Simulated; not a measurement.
# The CdS/CdSe superlattice along [001]: levels across the interface, part 2 of 3

How do the two sides of the CdS/CdSe superlattice along [001] line up? Spin–orbit coupling is left out of the bands throughout.

DFT, LDA, plane-wave PAW, scalar-relativistic; PAW set soft_1.

So far: The starting structure; Relaxation.

### Step 3. Layer-resolved bands, DOS and potential

The main run: states along the in-plane path, weighed by the side they lie on, with the projected DOS and the planar potential.

Contents of input.yaml:

```yaml
crystal:
  lattice:
    - [4.3420191692, 0.0, 0.0]
    - [0.0, 4.3420191692, 0.0]
    - [0.0, 0.0, 21.8593063527]
  atoms:
    - { symbol: Cd, position: [0.0, 0.0, 0.0017344747] }
    - { symbol: S, position: [0.5, 0.0, 0.0605704344] }
    - { symbol: Cd, position: [0.5, 0.5, 0.1191107459] }
    - { symbol: S, position: [0.0, 0.5, 0.1775811338] }
    - { symbol: Cd, position: [0.0, 0.0, 0.2361232189] }
    - { symbol: S, position: [0.5, 0.0, 0.294665304] }
    - { symbol: Cd, position: [0.5, 0.5, 0.3531356919] }
    - { symbol: S, position: [0.0, 0.5, 0.4116760033] }
    - { symbol: Cd, position: [0.0, 0.0, 0.4705119631] }
    - { symbol: Se, position: [0.5, 0.0, 0.5368066526] }
    - { symbol: Cd, position: [0.5, 0.5, 0.6032328942] }
    - { symbol: Se, position: [0.0, 0.5, 0.6697143491] }
    - { symbol: Cd, position: [0.0, 0.0, 0.7361232189] }
    - { symbol: Se, position: [0.5, 0.0, 0.8025320886] }
    - { symbol: Cd, position: [0.5, 0.5, 0.8690135435] }
    - { symbol: Se, position: [0.0, 0.5, 0.9354397852] }
kpoints:
  mp_grid: { grid: [6, 6, 2] }
scf:
  occupations: { method: fermi_dirac, width: 0.02 }
  n_extra_bands: 21
hamiltonian:
  xc: lda
  pseudopotentials: { kind: paw, paw: { folder: soft_1 }, xc_functional: pbe }
output:
  forces: true
  stress: true
  write_potential: true
  volumetric_format: []
  dos:
    projected: true
    de: 0.05
    e_range: [-30, 12]
    nscf_kmesh: { grid: [10, 10, 2] }
    method: { smearing: { sigma: 0.1, scheme: gaussian } }
  eigenstates:
    kpoints:
      - [0.5, 0.5, 0.0]
      - [0.46428571, 0.46428571, 0.0]
      - [0.42857143, 0.42857143, 0.0]
      - [0.39285714, 0.39285714, 0.0]
      - [0.35714286, 0.35714286, 0.0]
      - [0.32142857, 0.32142857, 0.0]
      # [... 26 more points ...]
      - [0.5, 0.4, 0.0]
      - [0.5, 0.45, 0.0]
    e_range: [-8.0, 6.0]
    unfold:
      supercell_matrix: [[1, 0, 0], [0, 1, 0], [0, 0, 1]]
      layers: { axis: 3, edges: [0.11709, 0.29612, 0.61015, 0.79612] }
```

The run is started by

```sh
dft run input.yaml --threads 4 --pin off --max-ram 11264MiB --backend cpu --events-out ev --progress --plain --runs-dir out
```

Numbers of over 12 decimals in the logs are rounded to 6 here.

The program printed:

```text
[...]
Crystal: 16 atoms, lattice volume = 412.116 Å³
Basis set: ecut = 420 eV, 8033 PW (Γ)
Bands: 145, of which v1, the nominal top of the filled ones, is band 124 counted from 1 (123 counted from 0)
Symmetry: 8 space group operations
[...]
k-points: 20 of 72
[...]
SCF iter   1: F=—  HF=-89966.350717 eV  |F-HF|=—  |Δ(HF+E_count)|=         —  Δρ=3.99e-2  dr2=6.92e0  ethr=3.10e-3  ⟨swp⟩=6.0  Hψ=10220  notcnv=0  defer=40
[...]
SCF iter   9: F=-89963.738411 eV  HF=-89963.738411 eV  |F-HF|=2.47e-8  |Δ(HF+E_count)|=   3.58e-7  Δρ=3.99e-6  dr2=6.61e-8  ethr=4.03e-11  ⟨swp⟩=15.1  Hψ=26437  notcnv=0
SCF 1 converged in 9 iterations: F = -89963.738411 eV  dr2 = 6.61e-8
[...]
NSCF: frozen V_eff on 42 k-points
[...]
SCF converged after 9 iterations
Free energy (F): -89963.738411 eV
[...]
Internal energy: -89963.738411 eV  (E = F + TS)
E sigma→0 (E₀):  -89963.738411 eV
Entropy (-TS):   -0.000000 eV (-0.000 meV/atom)
Fermi energy:    7.572685 eV
[...]
--- Forces (eV/Å), atoms counted from 1 ---
  atom   1  Cd    -0.00000000     0.00000000    -0.02656118
  atom   2  S     -0.00000000     0.00000000    -0.00653262
  atom   3  Cd     0.00000000     0.00000000     0.00620752
  atom   4  S      0.00000000     0.00000000     0.00494542
  atom   5  Cd     0.00000000     0.00000000     0.00000000
  atom   6  S      0.00000000     0.00000000    -0.00494542
  atom   7  Cd     0.00000000     0.00000000    -0.00620752
  atom   8  S     -0.00000000     0.00000000     0.00653262
  atom   9  Cd    -0.00000000     0.00000000     0.02656118
  atom  10  Se    -0.00000000     0.00000000     0.00881158
  atom  11  Cd    -0.00000000     0.00000000    -0.00906181
  atom  12  Se    -0.00000000     0.00000000    -0.00642481
  atom  13  Cd    -0.00000000     0.00000000     0.00000000
  atom  14  Se    -0.00000000     0.00000000     0.00642481
  atom  15  Cd    -0.00000000     0.00000000     0.00906181
  atom  16  Se    -0.00000000     0.00000000    -0.00881158
  max |Σ_I F_I| component: 4.16e-17 eV/Å
--- Stress (GPa, compression-positive) ---
       -1.788668       0.000000       0.000000
        0.000000      -1.788668       0.000000
        0.000000       0.000000       0.036252
  P = ⅓ Tr σ = -1.1804 GPa (-11.804 kbar)
--- Band table (eV; the first three rows and the last of 20) ---
  k-point 0: bands = [... 120 lower, 6.7467, 7.1497, 7.1497, 7.3494, 7.7960, 9.2932, 9.3011, 10.0768, ... 17 higher]
  k-point 1: bands = [... 120 lower, 6.8710, 6.8710, 7.1266, 7.1266, 8.3856, 8.5132, 10.0445, 10.0813, ... 17 higher]
  k-point 2: bands = [... 120 lower, 6.9477, 6.9863, 7.0534, 7.0625, 8.9186, 9.4093, 9.4213, 10.3098, ... 17 higher]
  k-point 19: bands = [... 120 lower, 5.4167, 5.4269, 5.4458, 5.4593, 10.5578, 10.5578, 10.7710, 10.7710, ... 17 higher]
```

It took 4.3 min on 4 threads of Intel Xeon at 2.50GHz (Skylake/Cascade Lake), shared host; peak memory 2.5 GiB; 17 min of CPU time.

Numbers from this step:

```
free energy                                    : -89963.7384 eV
pressure                                       : -1.180 GPa
gap on the k-mesh                              : 0.4466 eV
zero of energy                                 : valence-band maximum
share of occupied states in no projected shell : 0.0112 of the occupied states in the window
```

A(k,E), total over k along the path and E. Zero: valence-band maximum.

Ten even steps from '0' (0.1 eV⁻¹) to '9' (16.7 eV⁻¹), each cell a mean:
```
33333324322211111123233112545442333
33444443432000000122100000012235433
54445642243211112220000000012434455
01121123224654443311121112135433200
11100001210123333323222343420000121
00000000012100000022333211100000000
00000000000111111110000000000000000
00000000000000000000000000000000000
00000000000000010000000000000000000
00000000001222322220000000000000000
00000013443344443244555342210000000
00004653322335454533445698765520000
67975322244543224334334324575468976
86433333445334444332211000003544468
01122224322220002102111000000002200
00001222121222222232011121110000000
44565443211000000012443433344676544
33210000000000000000002222111111233
00000000000000000000000000000000000
00000000000000000000000000000000000
00000000000000000000000000000000000
99988866565544444556667888998889999
```
Columns: k along the path (Å⁻¹) from 0 to 2.47; rows upwards: E (eV) from -7.48 to 5.55.

A(k,E), CdS middle over k along the path and E. Zero: valence-band maximum.

Ten even steps from '_' (0.01 eV⁻¹) to '@' (3.35 eV⁻¹), each cell a mean:
```
--==--------::**==::..::............::--::----::::--==--++==++::--==--
======++++++++----::..______________::::..____________....::--**======
--------======::--==........__......::________________..::++==----==--
____....____..--::::**++==----------____..............--==..::....____
__..__________..::..__..--========----==::::::--------..__________..__
__________________......____________..::::--::::......________________
______________________..............__________________________________
______________________________________________________________________
______________________________________________________________________
____________________..................________________________________
______________::--==--::--======--::--====--::........________________
________::++++--::::::----==========----++==++##@@%%++++====..________
==++%%##++::::::::--======::..::--::------==++==::****%%----**%%%%++==
@@**==::::::::::--==++====**++**++====--::....__________++++==--==**@@
__..::--------++==--::::::__..__::::__::..____________________----..__
__________..::::..::::::::::..::::::--..__..............______________
....::========--::..________________..--==--::--::::----==++**++......
++**==--..________________________________..::------::::::..::--++++++
______________________________________________________________________
______________________________________________________________________
______________________________________________________________________
%%@@%%%%%%##****++****++++++++++++++++**++****##%%%%%%%%%%####%%@@%%%%
```
Columns: k along the path (Å⁻¹) from 0 to 2.47; rows upwards: E (eV) from -7.48 to 5.55.

A(k,E), CdSe middle over k along the path and E. Zero: valence-band maximum.

Ten even steps from '0' (0.01 eV⁻¹) to '9' (2.99 eV⁻¹), each cell a mean:
```
22223323222311111123332111545442222
22232222542000000132000000012223322
65446652144211112310000000012224566
01232124112565554212121111134554210
22100000210012322212111232320000122
00000000012100000012232211100000000
00000000000111111110000000000000000
00000000000000000000000000000000000
00000000000001010000000000000000000
00000000001334433331000000000000000
00000013554333333235676563210000000
00015653321235454533445677975530000
78974222245664345443212222267558987
65544444543212121222211000001345556
00011123201110001102111000000000000
00001322121112221122012122121000000
66675432211100000112444544455776766
00000000000000000000001111100000000
00000000000000000000000000000000000
00000000000000000000000000000000000
00000000000000000000000000000000000
99888765555434443445566888898789999
```
Columns: k along the path (Å⁻¹) from 0 to 2.47; rows upwards: E (eV) from -7.48 to 5.55.

Peaks of A(k,E) at the labelled points: for each region the eleven nearest the zero at most, each over 6 % of that point's highest, less those above the energy where the solved bands run out; weight and spread sum the levels within three half widths or 0.3 eV, so near peaks share levels. Peaks of the spectral function, the first 40 of 99 rows:

```csv
point,weight on,E (eV),A (1/eV),weight near the peak,rms spread of levels (eV)
M,total,-4.5,15.08,8,0.154
M,total,-4.34,17.12,5,0.083
M,total,-2.68,13.98,4,0.126
M,total,-2.38,22.39,12,0.191
M,total,-2.26,20.02,12,0.148
M,total,-2.12,30,12,0.174
M,total,-2,18.27,10,0.146
M,total,-1.82,14.56,4,0.087
M,total,3.06,12.65,2,0
M,total,3.98,31.05,6,0.026
M,total,4.6,13.32,4,0.087
M,CdS middle,-4.7,7.269,1.518,0.06
M,CdS middle,-2.68,5.082,1.274,0.123
M,CdS middle,-2.42,4.766,2.433,0.211
M,CdS middle,-2.12,4.435,1.781,0.192
M,CdS middle,-2,2.191,1.393,0.151
M,CdS middle,-1.82,2.912,0.622,0.081
M,CdS middle,3.06,1.513,0.238,0
M,CdS middle,4,5.423,0.912,0.018
M,CdS middle,4.6,1.18,0.911,0.061
M,CdS middle,4.78,4.78,0.911,0.061
M,CdS middle,5.24,3.297,0.958,0.069
M,CdSe middle,-4.34,7.514,1.386,0.035
M,CdSe middle,-2.68,0.585,0.291,0.101
M,CdSe middle,-2.42,2.353,1.998,0.126
M,CdSe middle,-2.26,6.077,2.443,0.129
M,CdSe middle,-2.12,6.481,2.519,0.146
M,CdSe middle,-2,4.331,2.45,0.142
M,CdSe middle,-1.82,2.39,0.812,0.084
M,CdSe middle,3.06,3.104,0.492,0
M,CdSe middle,4,7.748,1.323,0.019
M,CdSe middle,4.6,1.654,0.465,0.088
M,CdSe middle,4.76,1.544,0.465,0.088
Γ,total,-2.24,14.12,6,0.196
Γ,total,-2.02,13.9,4,0.113
Γ,total,-1.48,16.64,6,0.078
Γ,total,-1.4,18.38,6,0.078
Γ,total,-1.3,16.75,6,0.078
Γ,total,-0.74,14.7,4,0.065
Γ,total,-0.6,14.54,4,0.065
```

The DOS has structure finer than the step of the table below, so its rows give means over 1 eV, whole bins alone (the curve runs from -14.6 to 5.85 eV). Peaks (eV: height): total -12.4: 38.5, -7.7: 141, -1.5: 17.8; Cd 4d -7.7: 139; S 3p -8.0: 4.04, -4.4: 5.48, -2.6: 6.46, -1.5: 7.89; Se 4p -7.9: 3.34, -4.3: 6.55, -1.1: 7.91, 3.4: 1.41; Se 4s -12.4: 20.9.

* holds the states left over by the projection beside any projected weight of its own. The DOS by E, zero at the valence-band maximum; means over each step; 7 of 8 lines; values in states/eV/cell:

```csv
E (eV),total,Cd 4d,S 3p,Se 4p,Se 4s,S 3s,Cd 5s
-14,0,0,0,0,0,0,0
-13,3.48,0.141,0.00209,0.00397,2.06,0.694,0.569
-12,12.5,1.04,0.00811,0.00651,4.78,5.86,0.765
-11,0,0,0,0,0,0,0
-10,0,0,0,0,0,0,0
-9,0,0,0,0,0,0,0
-8,65.9,63.2,1.31,1.04,0.0556,0.0488,0.228
-7,14.1,12.9,0.0914,0.0765,0.332,0.431,0.174
-6,0,0,0,0,0,0,0
-5,2.10,0.0624,1.05,0.311,0.00980,0.0233,0.618
-4,10.3,0.458,2.94,3.39,0.156,0.195,2.98
-3,6.41,0.379,3.09,1.85,0.115,0.123,0.601
-2,14.8,0.749,6.59,6.25,0.0641,0.0701,0.352
-1,13.0,0.760,5.03,6.52,0.0258,0.0290,0.130
0,1.49,0.101,0.445,0.892,0.00200,0.00412,0.0127
1,0.180,0.00215,0.0214,0.0293,0.0151,0.0180,0.0912
2,1.49,0.00676,0.169,0.208,0.0793,0.0989,0.763
3,7.65,0.0238,0.835,0.817,0.175,0.231,3.13
4,8.50,0.0237,0.759,0.958,0.0724,0.0900,2.80
5,9.98,0.0229,0.643,0.581,0.0124,0.0190,1.36
```

This run's widths, added to any smearing of the DOS itself: Gaussian 0.15 eV, Lorentzian 0.2 eV plus 0.05 an eV of depth. The intensity by binding energy, zero at the valence-band maximum; values in % of the maximum within 13 eV:

```csv
binding energy (eV),21.2 eV,150 eV,1486.7 eV,5950 eV,8047.8 eV
-1.0,2.03,2.09,0.293,0.438,0.517
-0.5,3.45,3.37,0.403,0.622,0.736
0.0,11.0,9.49,0.914,1.51,1.77
0.5,46.8,39.1,3.23,5.55,6.52
1.0,87.6,79.7,5.76,9.95,11.8
1.5,97.6,99.2,6.34,10.9,13.0
2.0,87.8,92.9,5.84,10.4,12.7
2.5,65.9,77.5,4.65,8.46,10.5
3.0,32.5,44.2,2.95,5.87,7.72
3.5,25.9,32.6,3.02,6.97,9.63
4.0,43.2,49.9,4.62,11.8,16.7
4.5,38.6,52.9,4.29,10.6,15.0
5.0,10.9,15.4,2.45,4.02,5.13
5.5,5.78,7.15,2.84,3.49,3.93
6.0,6.01,6.86,4.52,5.01,5.34
6.5,9.95,10.9,9.34,9.96,10.4
7.0,27.8,30.6,29.0,30.7,31.8
7.5,77.5,71.1,80.7,81.7,82.4
8.0,83.0,74.4,80.1,79.9,79.8
8.5,23.1,22.2,22.0,22.3,22.5
9.0,8.32,9.27,7.99,8.52,8.88
9.5,4.30,6.26,4.19,4.93,5.42
10.0,2.66,5.84,2.73,3.78,4.49
10.5,1.83,7.11,2.13,3.77,4.88
11.0,1.34,11.2,2.12,5.06,7.04
11.5,-,24.2,3.10,9.72,14.2
12.0,-,69.9,7.30,26.9,40.0
12.5,-,89.0,9.47,38.7,58.8
13.0,-,35.4,4.01,16.2,24.6
13.5,-,13.8,1.72,6.27,9.39
14.0,-,7.09,0.991,3.23,4.77
14.5,-,4.34,0.672,2.00,2.90
```

Maxima picked by a test of local sharpness, so broad peaks and shoulders can be missing; peaks within 0.45 eV of a curve's cut are left out. Valence peaks, by row:

```csv
photon energy (eV),binding energy (eV),height (% of the maximum within 13 eV),main shell,its share (%)
21.2,7.777,100,Cd 4d,85.32
21.2,4.227,50.01,Se 4p,65.45
21.2,1.477,97.97,Se 4p,64.83
150,12.33,98.89,S 3s,59.58
150,7.777,88.13,Cd 4d,77.09
150,4.327,59.78,S 3p,65.82
150,1.577,100,S 3p,78.58
1487,12.33,10.32,Se 4s,41.44
1487,7.727,100,Cd 4d,98.93
1487,4.227,5.178,Se 4p,34.32
5950,12.38,41.27,Se 4s,61.62
5950,7.727,100,Cd 4d,96.64
5950,4.227,13.55,Cd 5s,47.72
8048,12.38,62.41,Se 4s,65
8048,7.727,100,Cd 4d,95.17
8048,4.227,19.29,Cd 5s,56.2
```

The planar mean, electrostatic potential oscillates, so the rows of the table below give means over windows of 1 Å about each position, cut where the curve ends. Its maxima inside the range that stand out by 2 % of the span (Å: eV): 0.4: -1.44, 2.2: -1.44, 3.1: -1.45, 4.8: -1.46, 5.5: -1.45, 7.3: -1.44, 8.2: -1.44, 9.9: -1.45, 11.8: 0.730, 14.6: 0.718, 17.5: 0.727, 20.4: 0.750. Its minima: 1.6: -2.26, 2.6: -1.74, 3.5: -2.27, 5.1: -1.73, 6.1: -2.27, 7.7: -1.74, 8.6: -2.26, 10.2: -1.70, 13.1: -1.65, 16.0: -1.66, 18.9: -1.67.

From the valence-band maximum. Planar mean, electrostatic potential against z; means over each step:

```csv
z (Å),"planar mean, electrostatic potential (eV)"
0,-1.59
1,-2.06
2,-1.84
3,-1.73
4,-2.20
5,-1.61
6,-1.98
7,-1.91
8,-1.66
9,-2.22
10,-1.64
11,-0.739
12,0.0820
13,-1.35
14,-0.565
15,-0.0762
16,-1.38
17,-0.392
18,-0.229
19,-1.39
20,-0.207
21,-0.397
```

Shapes are the site's partial DOS without matrix elements, which overweights lines from ligand s bands. Intensity against emission energy less the core level's binding energy, zero at the valence-band maximum; read off at these points; 7 of 10 lines; values in % of the unpolarised maximum:

```csv
emission energy less the core level's binding energy (eV),S K-beta,"S K-beta, E along x","S K-beta, E along y","S K-beta, E along z","S L2,3",Se K-beta valence,"Se K-beta valence, E along x"
-14.50,0.368,0.379,0.379,0.347,2.71,1.77,1.79
-14.00,0.413,0.425,0.425,0.388,4.50,1.96,1.97
-13.50,0.471,0.485,0.485,0.442,8.93,2.18,2.19
-13.00,0.554,0.571,0.571,0.521,24.4,2.44,2.46
-12.50,0.665,0.684,0.684,0.625,78.5,2.74,2.76
-12.00,0.742,0.769,0.769,0.688,73.0,3.10,3.13
-11.50,0.826,0.862,0.862,0.753,20.2,3.54,3.58
-11.00,0.975,1.02,1.02,0.876,7.93,4.11,4.15
-10.50,1.21,1.28,1.28,1.07,4.18,4.86,4.92
-10.00,1.59,1.70,1.70,1.38,2.61,5.90,5.98
-9.50,2.30,2.47,2.47,1.94,1.83,7.36,7.47
-9.00,3.86,4.22,4.22,3.15,1.44,9.39,9.56
-8.50,8.21,9.09,9.09,6.45,1.36,12.0,12.2
-8.00,15.4,16.7,16.7,12.7,2.12,14.3,14.6
-7.50,11.5,12.1,12.1,10.3,6.12,15.5,15.8
-7.00,6.67,7.00,7.00,6.01,7.97,16.1,16.3
-6.50,5.28,5.59,5.59,4.67,1.75,17.4,17.7
-6.00,6.09,6.52,6.52,5.22,0.819,20.6,21.0
-5.50,9.51,10.4,10.4,7.77,0.614,26.4,26.9
-5.00,20.9,23.3,23.3,15.9,0.761,35.2,35.9
-4.50,43.3,48.5,48.5,32.7,2.58,45.7,46.6
-4.25,46.5,50.9,50.9,37.8,3.56,50.6,51.5
-4.00,43.3,45.6,45.6,38.7,3.75,54.8,55.6
-3.50,38.1,38.3,38.3,37.8,3.08,62.3,62.7
-3.00,54.2,53.6,53.6,55.3,2.39,72.1,72.2
-2.50,81.4,81.0,81.0,82.2,2.01,85.0,84.8
-2.00,95.9,96.0,96.0,95.9,1.61,96.3,95.8
-1.75,99.8,99.9,99.9,99.6,1.30,99.4,98.8
-1.65,99.9,99.5,99.5,101,1.13,99.9,99.2
-1.50,97.9,96.1,96.1,101,1.00,99.8,99.0
-1.00,77.3,69.6,69.6,92.5,0.672,92.0,90.9
-0.50,43.3,36.2,36.2,57.5,0.401,74.6,73.2
0.00,17.6,14.6,14.6,23.6,0.153,54.2,53.0
0.50,8.12,7.19,7.19,9.98,0.115,37.6,36.7
1.00,4.91,4.49,4.49,5.74,0.101,26.4,25.8
```

Window up to 5.8 eV. Shell moments, by row:

```csv
element,shell,occupied states an atom,centre of occupied part (eV),rms width of occupied part (eV),centre up to the window's top (eV),rms width up to the window's top (eV)
Cd,5s,0.8037,-5.845,3.582,-0.5124,5.3
Cd,5p*,0.2152,-2.408,1.809,4.058,2.273
Cd,4d,9.976,-7.611,1.166,-7.598,1.227
S,3s,1.87,-11.42,2.412,-10.58,4.12
S,3p,5.139,-2.698,1.832,-1.978,2.703
Se,4s,1.9,-11.72,2.256,-11.06,3.766
Se,4p,5.088,-2.403,1.776,-1.674,2.627
```

(Continued in part 3 of 3.)

[Logs are printed without paths, hosts, clocks, repeated set-up lines and the standing remarks that a program may print on its own settings, such as how far it seeks lower states.]

[Hosts, paths, dates, database ids (printed as entryN), source tags and the programs' standing remarks are cut or masked in the printed files.]

[Maps of the electrostatic potential energy from the program leave out the sawtooth potential of an applied field or a dipole correction, so their vacuum need not be flat; work functions include it.]
